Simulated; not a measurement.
# Calculated records

```xyz
4
Lattice="3.812 0.000 0.000 0.000 3.812 0.000 0.000 0.000 3.812" Properties=species:S:1:pos:R:3 pbc="T T T" subject="Effective band structure of VIr3" method="DFT, r2SCAN, plane-wave PAW, default files, scalar-relativistic" program="unnamed code" settings="cutoff 500 eV, 10×10×10 k-mesh, Fermi-Dirac occupations, smearing width 0.05 eV, collinear spin, photon energies (21.2, 60, 1253.6, 1486.7, 5950) eV, gaussian fwhm 0.45 eV, lorentzian fwhm at zero 0.2 eV, lorentzian slope 0.03 eV per eV, sample temperature 300 K, light unpolarised, analyser angle 45 deg from the beam (unpolarised) or the polarisation (linear), emission gaussian fwhm 0.8 eV, DOS k mesh 12×12×12, DOS method tetrahedron, spectral half width 0.15 eV, supercell matrix ([-1, 1, 1], [1, -1, 1], [1, 1, -1]), primitive lattice ([0.0, 1.906, 1.906], [1.906, 0.0, 1.906], [1.906, 1.906, 0.0]) Å, paw, starting moments 0.6 0.6 0.6 2 μB" cost="1 run, 1.9 min in all on 2 threads of Arm Neoverse N1, shared host (the runs of this entry)" notes="The program’s warnings: seeded moment not kept and stability check not made. Spin–orbit coupling is left out, which matters for the heavy atoms here." least_gap_of_the_main_run_on_its_meshes_and_path="under 0.05 eV or none" weight_of_the_stored_levels_near_the_edges_6_ev_each_way_at_most_held_by_levels_of_under_half_a_state="36 %, in 17.8 levels a point" strongest_listed_peak_within_13_ev_of_the_zero_at_1486p7_ev="2.7 eV binding, mostly Ir 5d" strongest_listed_peak_within_13_ev_of_the_zero_at_21p2_ev="2.7 eV binding, mostly Ir 5d" ir_5d_centre_of_the_filled_part="-3.83 eV (7.9 states an atom)"
Ir    1.906    1.906    0.000
Ir    1.906    0.000    1.906
Ir    0.000    1.906    1.906
V     0.000    0.000    0.000
```

[Logs are printed without paths, hosts, clocks, repeated set-up lines and the standing remarks that a program may print on its own settings, such as how far it seeks lower states.]

[Hosts, paths, dates, database ids (printed as entryN), source tags and the programs' standing remarks are cut or masked in the printed files.]

[Maps of the electrostatic potential energy from the program leave out the sawtooth potential of an applied field or a dipole correction, so their vacuum need not be flat; work functions include it.]
